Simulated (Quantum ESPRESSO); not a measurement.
## Angle-resolved view of monolayer HfNCl, strain -1 %

Aim: the bands that angle-resolved photoemission would see on monolayer HfNCl, strain -1 %, and the vacuum level. Spin–orbit coupling is left out of the bands unless a step names it.

Program: Quantum ESPRESSO 7.5. Level of theory: DFT, PBEsol, plane waves, ultrasoft GBRV pseudopotentials, scalar-relativistic. Results are calculated unless marked as measured.

Most raw output is cut from this account.

## Step 1: Set-up

The cell holds 6 atoms: 2 Cl, 2 Hf and 2 N. Its edges and angles: a = 3.529 Å, b = 3.529 Å, c = 21.205 Å, α = 90.0°, β = 90.0°, γ = 120.0°. It derives from HfNCl. How the cell was made: sheets cut from a layered crystal; 1 sheet; biaxial strain (%): -1. Regions: L1, 1 atom (1 Cl); L2, 2 atoms (1 N and 1 Hf); L3, 2 atoms (1 Hf and 1 N); rest, 1 atom (1 Cl). Vacuum lies along c.

## Step 2: Relaxing the atoms

Levels and vacuum steps follow bond lengths, so the atoms are relaxed first. A dispersion term is on.

The input, relax.in:

```
&control
  calculation = 'relax'
  prefix = 'pes'
  outdir = './tmp'
  pseudo_dir = './pp'
  tprnfor = .true.
  nstep = 45
  forc_conv_thr = 0.00117
/
&system
  ibrav = 0
  nat = 6
  ntyp = 3
  ecutwfc = 40.0
  ecutrho = 200.0
  occupations = 'smearing'
  nbnd = 32
  smearing = 'fd'
  degauss = 0.00147
  vdw_corr = 'dft-d3'
  dftd3_version = 4
/
&electrons
  conv_thr = 3.6e-08
  mixing_beta = 0.3
  electron_maxstep = 120
  mixing_mode = 'local-TF'
/
&ions
/
ATOMIC_SPECIES
Cl 35.4500 cl_pbesol_v1.4.uspp.F.UPF
Hf 178.4900 hf_pbesol_v1.uspp.F.UPF
N 14.0070 n_pbesol_v1.2.uspp.F.UPF
CELL_PARAMETERS angstrom
 3.528941028 0.000000000 0.000000000
 -1.764470514 3.056152578 0.000000000
 0.000000000 0.000000000 21.205206775
ATOMIC_POSITIONS crystal
Cl 0.333333333 0.666666667 0.646313281
Hf 0.666666667 0.333333333 0.561207377
N 0.000000000 0.000000000 0.540272788
N 0.666666667 0.333333333 0.459727212
Hf 0.000000000 0.000000000 0.438792623
Cl 0.333333333 0.666666667 0.353686719
K_POINTS automatic
6 6 1 0 0 0
```

Command:

```console
> OMP_NUM_THREADS=1 mpirun -n 4 pw.x -nk 4 -in relax.in > relax.out
```

Elapsed: 3.8 min, on 4 MPI ranks of Intel Xeon at 2.70GHz, shared host; 15 min of CPU time.

The steps of the relaxation:

| step | energy less that of the first step (eV) | largest force (eV/Å) |
| --- | --- | --- |
| 1 | 0.0000 | 0.1694 |
| 2 | -0.0013 | 0.0755 |
| 3 | -0.0017 | 0.0380 |
| 4 | -0.0018 | 0.0360 |
| 5 | -0.0019 | 0.0338 |
| 6 | -0.0021 | 0.0209 |

The atoms that moved most (Å):

| atom | dx | dy | dz | length |
| --- | --- | --- | --- | --- |
| Cl6 | 0.000 | 0.000 | 0.011 | 0.011 |
| Cl1 | 0.000 | 0.000 | -0.011 | 0.011 |

A gap read on the k-mesh alone can miss the band edges.

Numbers from this step:

```yaml
free_energy: -5777.0350 eV
fermi_energy: 0.9313 eV
gap_on_the_k_mesh: 2.364 eV
```

The relaxation ends 0.3 meV an atom lower, with a largest force of 0.021 eV/Å.

## Step 3: Self-consistent run

The self-consistent run comes first.

The input, scf.in:

```
&control
  calculation = 'scf'
  prefix = 'pes'
  outdir = './tmp'
  pseudo_dir = './pp'
  tprnfor = .true.
/
&system
  ibrav = 0
  nat = 6
  ntyp = 3
  ecutwfc = 40.0
  ecutrho = 200.0
  occupations = 'smearing'
  nbnd = 32
  smearing = 'fd'
  degauss = 0.00147
/
&electrons
  conv_thr = 3.6e-08
  mixing_beta = 0.3
  electron_maxstep = 120
  mixing_mode = 'local-TF'
/
ATOMIC_SPECIES
Cl 35.4500 cl_pbesol_v1.4.uspp.F.UPF
Hf 178.4900 hf_pbesol_v1.uspp.F.UPF
N 14.0070 n_pbesol_v1.2.uspp.F.UPF
CELL_PARAMETERS angstrom
 3.528940980 0.000000000 0.000000000
 -1.764470490 3.056151110 0.000000000
 0.000000000 0.000000000 21.205205220
ATOMIC_POSITIONS crystal
Cl 0.333333330 0.666666670 0.645799360
Hf 0.666666670 0.333333330 0.561388550
N 0.000000000 0.000000000 0.540165530
N 0.666666670 0.333333330 0.459834470
Hf 0.000000000 0.000000000 0.438611450
Cl 0.333333330 0.666666670 0.354200640
K_POINTS automatic
12 12 1 0 0 0
```

Command:

```console
> OMP_NUM_THREADS=1 mpirun -n 4 pw.x -nk 4 -in scf.in > scf.out
```

The job ended after 1.8 min (4 MPI ranks; 7 min of CPU time).

This step gave:

```yaml
free_energy: -5775.8786 eV
fermi_energy: 1.117 eV
```

## Step 4: Planar potential and vacuum level

pp.x writes the bare plus Hartree potential and average.x takes its planar mean, whose flat part in the vacuum is the vacuum level.

The input, pp.in:

```
&inputpp
  prefix = 'pes'
  outdir = './tmp'
  filplot = 'v.dat'
  plot_num = 11
/
```

The input, average.in:

```
1
v.dat
1.0
400
3
3.779
```

Command:

```console
> OMP_NUM_THREADS=1 pp.x -in pp.in > pp.out
> OMP_NUM_THREADS=1 average.x < average.in > average.out
```

Run time: 5.1 s. Hardware: 1 MPI rank.

This step gave:

| Quantity | Value |
| --- | --- |
| ionisation potential, upper face | 6.609 eV |
| upper vacuum level less the lowest empty level (Kohn–Sham affinity) | 4.245 eV |
| ionisation potential, lower face | 6.609 eV |

From the valence-band maximum. The planar mean, electrostatic potential by z:

z (Å), planar mean, electrostatic potential (eV) and a bar from the least value:
```
      0.0        6.6 ##############################
      0.5        6.6 ##############################
      1.0        6.6 ##############################
      1.5        6.6 ##############################
      2.0        6.6 ##############################
      2.5        6.6 ##############################
      3.0        6.6 ##############################
      3.5        6.6 ##############################
      4.0        6.6 ##############################
      4.5        6.6 ##############################
      5.0        6.6 ##############################
      5.5        6.6 ##############################
      6.0        6.4 ##############################
      6.5        5.3 ############################
      7.0       -0.7 ##################
      7.5      -10.9 ##
      8.0       -3.7 #############
      8.5       -2.4 ################
      9.0       -4.9 ###########
      9.5       -9.7 ####
     10.0       -8.0 ######
     10.5        1.0 #####################
     11.0       -3.0 ###############
     11.5      -12.0 
     12.0       -5.7 ##########
     12.5       -3.7 #############
     13.0       -1.5 #################
     13.5       -9.5 ####
     14.0       -6.0 ##########
     14.5        3.9 ##########################
     15.0        6.1 #############################
     15.5        6.5 ##############################
     16.0        6.6 ##############################
     16.5        6.6 ##############################
     17.0        6.6 ##############################
     17.5        6.6 ##############################
     18.0        6.6 ##############################
     18.5        6.6 ##############################
     19.0        6.6 ##############################
     19.5        6.6 ##############################
     20.0        6.6 ##############################
     20.5        6.6 ##############################
     21.0        6.6 ##############################
```

## Step 5: Bands by layer

The bands are solved at chosen points on the fixed potential, and their plane-wave coefficients give each state's share by layer.

bands.in, as its differences from scf.in of step 3:

```diff
@@ -1,3 +1,3 @@
 &control
-  calculation = 'scf'
+  calculation = 'bands'
   prefix = 'pes'
@@ -5,3 +5,3 @@
   pseudo_dir = './pp'
-  tprnfor = .true.
+  verbosity = 'high'
 /
@@ -23,2 +23,3 @@
   mixing_mode = 'local-TF'
+  diago_full_acc = .true.
 /
@@ -39,3 +40,12 @@
 Cl 0.333333330 0.666666670 0.354200640
-K_POINTS automatic
-12 12 1 0 0 0
+K_POINTS crystal
+48
+ 0.33333333 0.33333333 0.00000000 1
+ 0.31666667 0.31666667 0.00000000 1
+ 0.30000000 0.30000000 0.00000000 1
+ 0.28333333 0.28333333 0.00000000 1
+ 0.26666667 0.26666667 0.00000000 1
+ 0.25000000 0.25000000 0.00000000 1
+ ! [... 40 more points ...]
+ 0.36666667 0.26666667 0.00000000 1
+ 0.35000000 0.30000000 0.00000000 1
```

Command:

```console
> OMP_NUM_THREADS=1 mpirun -n 4 pw.x -nk 4 -in bands.in > bands.out
```

It took 78 s on 4 MPI ranks.

A(k,E), total over k along the path and E. Zero: valence-band maximum.

Values in eV⁻¹, 12 rows by 16 columns, each cell a mean:
```
1.9 2.1 2.0 1.5 1.9 3.4 3.2 3.4 3.0 1.6 1.9 2.2 2.2 2.5 2.3 1.9
0.3 0.9 1.3 2.0 2.2 2.0 2.3 2.0 2.0 2.5 2.4 2.4 1.8 1.3 0.9 0.3
0.8 0.8 0.8 0.4 0.8 1.4 1.7 1.6 1.0 0.3 0.1 0.2 0.7 0.9 0.7 0.8
0.9 0.3 0.1 0.0 0.1 0.1 0.1 0.1 0.1 0.1 0.0 0.0 0.0 0.1 0.4 0.9
0.1 0.1 0.0 0.0 0.1 0.1 0.1 0.1 0.1 0.1 0.0 0.0 0.1 0.1 0.1 0.1
0.9 0.8 0.4 0.6 0.9 0.9 1.0 1.0 0.9 0.7 0.4 0.3 0.4 0.5 0.9 0.9
1.5 1.3 1.7 1.3 1.1 1.9 3.2 2.5 1.2 1.3 1.8 2.4 2.3 2.0 1.2 1.4
2.3 2.6 2.7 3.1 3.3 2.8 1.4 2.1 3.4 3.1 3.2 2.7 2.1 2.3 2.5 2.3
2.5 2.8 2.4 2.8 2.6 2.2 2.3 2.3 2.2 2.9 2.3 2.3 3.0 3.0 3.0 2.6
3.2 2.8 3.2 2.9 2.9 3.3 3.4 3.3 3.1 2.5 2.7 2.7 2.6 2.6 2.7 3.1
1.0 1.0 0.9 0.8 0.7 0.2 0.1 0.2 0.5 0.9 1.0 0.9 0.7 0.9 1.0 1.0
0.1 0.1 0.1 0.0 0.0 0.0 0.0 0.0 0.0 0.0 0.1 0.2 0.4 0.2 0.1 0.1
```
Columns: k along the path (Å⁻¹) from 0 to 2.81; rows upwards: E (eV) from -6.62 to 5.67.

A(k,E), top over k along the path and E. Zero: valence-band maximum.

Ten even steps from '0' (0.01 eV⁻¹) to '9' (2.45 eV⁻¹), each cell a mean:
```
333210002433333431123333334333
000122221245554211111111111000
000011111111110111112111110000
000000112232223322210000000000
000000000001110000000000000000
000000000000000000000000000000
000000000000000000000000000000
000000000000000000000000000000
000000000000000000000000000000
000000000000000000000000000000
000000011111111111000000000000
000000000000000000011111111000
211112223469997432221111110012
012344444541014665542111112210
221112224212221232235665542122
543333344320002333322233455545
566655531124442112332222334455
123332222233333222345544433431
332221111100000111100000000023
000000000000000000001100011100
000000000000000000000001000000
000000000000000000000000000000
```
Columns: k along the path (Å⁻¹) from 0 to 2.81; rows upwards: E (eV) from -6.62 to 5.67.

A(k,E), middle over k along the path and E. Zero: valence-band maximum.

Ten even steps from '0' (0.02 eV⁻¹) to '9' (2.94 eV⁻¹), each cell a mean:
```
444321002420001331234443345544
000234432256566322222233332000
000233343211221233346544432000
233113335566566655532343101332
100320000112321000000000231001
233100000000000000000000002332
110000000000000000000000000011
000000000000000000000000000000
000000000000000000000000000000
000000000000000000000000000000
444211122222222222110111123444
011332100000000000124777764310
654455432223332222355333321146
135555543320001344442111124542
532101111111111112212332333335
111111124431113443234556642211
444434444568887665542222234334
233343455679998544333221122332
333344333210001233310000000023
000000000000000000023210122200
000000000000000000000012100000
000000000000000000000000000000
```
Columns: k along the path (Å⁻¹) from 0 to 2.81; rows upwards: E (eV) from -6.62 to 5.67.

Peaks of A(k,E) at the labelled points: for each region the eleven nearest the zero at most, each over 6 % of that point's highest, and the highest may be left out; weight and spread sum the levels within three half widths or 0.3 eV, so near peaks share levels. Peaks of the spectral function, the first 40 of 91 rows:

| point | weight on | E (eV) | A (1/eV) | weight near the peak | rms spread of levels (eV) |
| --- | --- | --- | --- | --- | --- |
| K | total | -4.62 | 8.099 | 2 | 0 |
| K | total | -3.74 | 9.994 | 3 | 0.043 |
| K | total | -3.16 | 8.142 | 2 | 0.01 |
| K | total | -2.3 | 8.125 | 2 | 0 |
| K | total | -1.38 | 8.015 | 2 | 0 |
| K | total | -0.18 | 3.994 | 1 | 0 |
| K | total | 2.36 | 4.015 | 1 | 0 |
| K | total | 3.56 | 3.974 | 1 | 0 |
| K | total | 5.4 | 7.996 | 2 | 0 |
| K | top | -4.62 | 2.604 | 0.644 | 0 |
| K | top | -3.74 | 3.803 | 0.966 | 0.022 |
| K | top | -3.16 | 3.574 | 0.889 | 0.01 |
| K | top | -2.3 | 1.695 | 0.413 | 0 |
| K | top | -1.38 | 1.432 | 0.356 | 0 |
| K | top | 2.36 | 0.457 | 0.113 | 0 |
| K | top | 3.56 | 0.618 | 0.155 | 0 |
| K | top | 5.4 | 2.306 | 0.578 | 0 |
| K | middle | -4.62 | 2.89 | 0.713 | 0 |
| K | middle | -3.82 | 3.891 | 1.069 | 0.034 |
| K | middle | -3.16 | 0.995 | 0.222 | 0.01 |
| K | middle | -2.3 | 4.734 | 1.175 | 0 |
| K | middle | -1.38 | 5.151 | 1.288 | 0 |
| K | middle | -0.18 | 3.568 | 0.899 | 0 |
| K | middle | 2.36 | 3.102 | 0.774 | 0 |
| K | middle | 3.56 | 2.738 | 0.69 | 0 |
| K | middle | 5.4 | 3.383 | 0.845 | 0 |
| Γ | total | -4.04 | 9.068 | 3 | 0.075 |
| Γ | total | -3.62 | 5.68 | 3 | 0.087 |
| Γ | total | -3.44 | 8.83 | 3 | 0.087 |
| Γ | total | -2.4 | 4.126 | 1 | 0 |
| Γ | total | -1.32 | 14.36 | 4 | 0.027 |
| Γ | total | 0 | 4.063 | 1 | 0 |
| Γ | total | 3.48 | 8.067 | 2 | 0 |
| Γ | total | 3.92 | 4.393 | 1 | 0 |
| Γ | total | 4.66 | 8.628 | 3 | 0.094 |
| Γ | total | 4.84 | 5.475 | 3 | 0.094 |
| Γ | total | 5.16 | 4.559 | 1 | 0 |
| Γ | top | -4.18 | 1.301 | 0.513 | 0.08 |
| Γ | top | -4.04 | 1.3 | 0.513 | 0.08 |
| Γ | top | -3.62 | 1.898 | 0.707 | 0.091 |

States with weight above 0.08 nearest the zero at K of the zone, within the window kept, -5.6 to 5.8 eV (levels that the program groups as degenerate share a row):

| E (eV) | weight, total | weight, top | weight, middle |
| --- | --- | --- | --- |
| -4.62 | 2.00 | 0.64 | 0.71 |
| -3.83 | 1.00 | 0.06 | 0.88 |
| -3.74 | 2.00 | 0.91 | 0.19 |
| -3.17 | 1.00 | 0.45 | 0.10 |
| -3.15 | 1.00 | 0.44 | 0.12 |
| -2.30 | 2.00 | 0.41 | 1.18 |
| -1.37 | 2.00 | 0.36 | 1.29 |
| -0.17 | 1.00 | 0.05 | 0.90 |
| 2.36 | 1.00 | 0.11 | 0.77 |
| 3.55 | 1.00 | 0.15 | 0.69 |

States with weight above 0.08 nearest the zero at Γ of the zone, within the window kept, -5.6 to 5.8 eV (levels that the program groups as degenerate share a row):

| E (eV) | weight, total | weight, top | weight, middle |
| --- | --- | --- | --- |
| -4.19 | 1.00 | 0.26 | 0.47 |
| -4.03 | 2.00 | 0.25 | 1.50 |
| -3.62 | 1.00 | 0.41 | 0.18 |
| -3.44 | 2.00 | 0.29 | 1.41 |
| -2.39 | 1.00 | 0.33 | 0.34 |
| -1.34 | 2.00 | 0.82 | 0.35 |
| -1.29 | 2.00 | 0.87 | 0.27 |
| 0.00 | 1.00 | 0.19 | 0.62 |
| 3.49 | 2.00 | 0.46 | 1.08 |
| 3.92 | 1.00 | 0.19 | 0.62 |

States with weight above 0.08 nearest the zero at M of the zone, within the window kept, -5.6 to 5.8 eV (levels that the program groups as degenerate share a row):

| E (eV) | weight, total | weight, top | weight, middle |
| --- | --- | --- | --- |
| -3.69 | 1.00 | 0.34 | 0.33 |
| -3.08 | 1.00 | 0.16 | 0.68 |
| -2.79 | 1.00 | 0.41 | 0.19 |
| -2.77 | 1.00 | 0.18 | 0.65 |
| -2.42 | 1.00 | 0.48 | 0.03 |
| -2.21 | 1.00 | 0.39 | 0.23 |
| -1.38 | 1.00 | 0.19 | 0.62 |
| -0.67 | 1.00 | 0.04 | 0.92 |
| -0.56 | 1.00 | 0.15 | 0.69 |
| 3.59 | 1.00 | 0.12 | 0.76 |

## Step 6: Results

```
ionisation potential          : 6.61 eV
electron affinity (Kohn–Sham) : 4.24 eV
```

In words: The valence top of monolayer HfNCl, strain -1 % lies 6.61 eV below the vacuum and the lowest empty level 4.24 eV. The gap on the path is indirect, from a point between K and Γ to K. The structure comes from a computed Materials Project entry, not from a measurement. The strain counts from the parent's lattice, not from this functional's own. Spin–orbit coupling is left out, which matters for the heavy atoms here. The affinity uses the Kohn–Sham gap, which is too small, so the true affinity is lower and the true ionisation potential usually higher.

[Logs are printed without paths, hosts, clocks, repeated set-up lines and the standing remarks that a program may print on its own settings, such as how far it seeks lower states.]

[Hosts, paths, dates, database ids (printed as entryN), source tags and the programs' standing remarks are cut or masked in the printed files.]

[Maps of the electrostatic potential energy from the unnamed code leave out the sawtooth potential of an applied field or a dipole correction, so their vacuum need not be flat; work functions include it.]
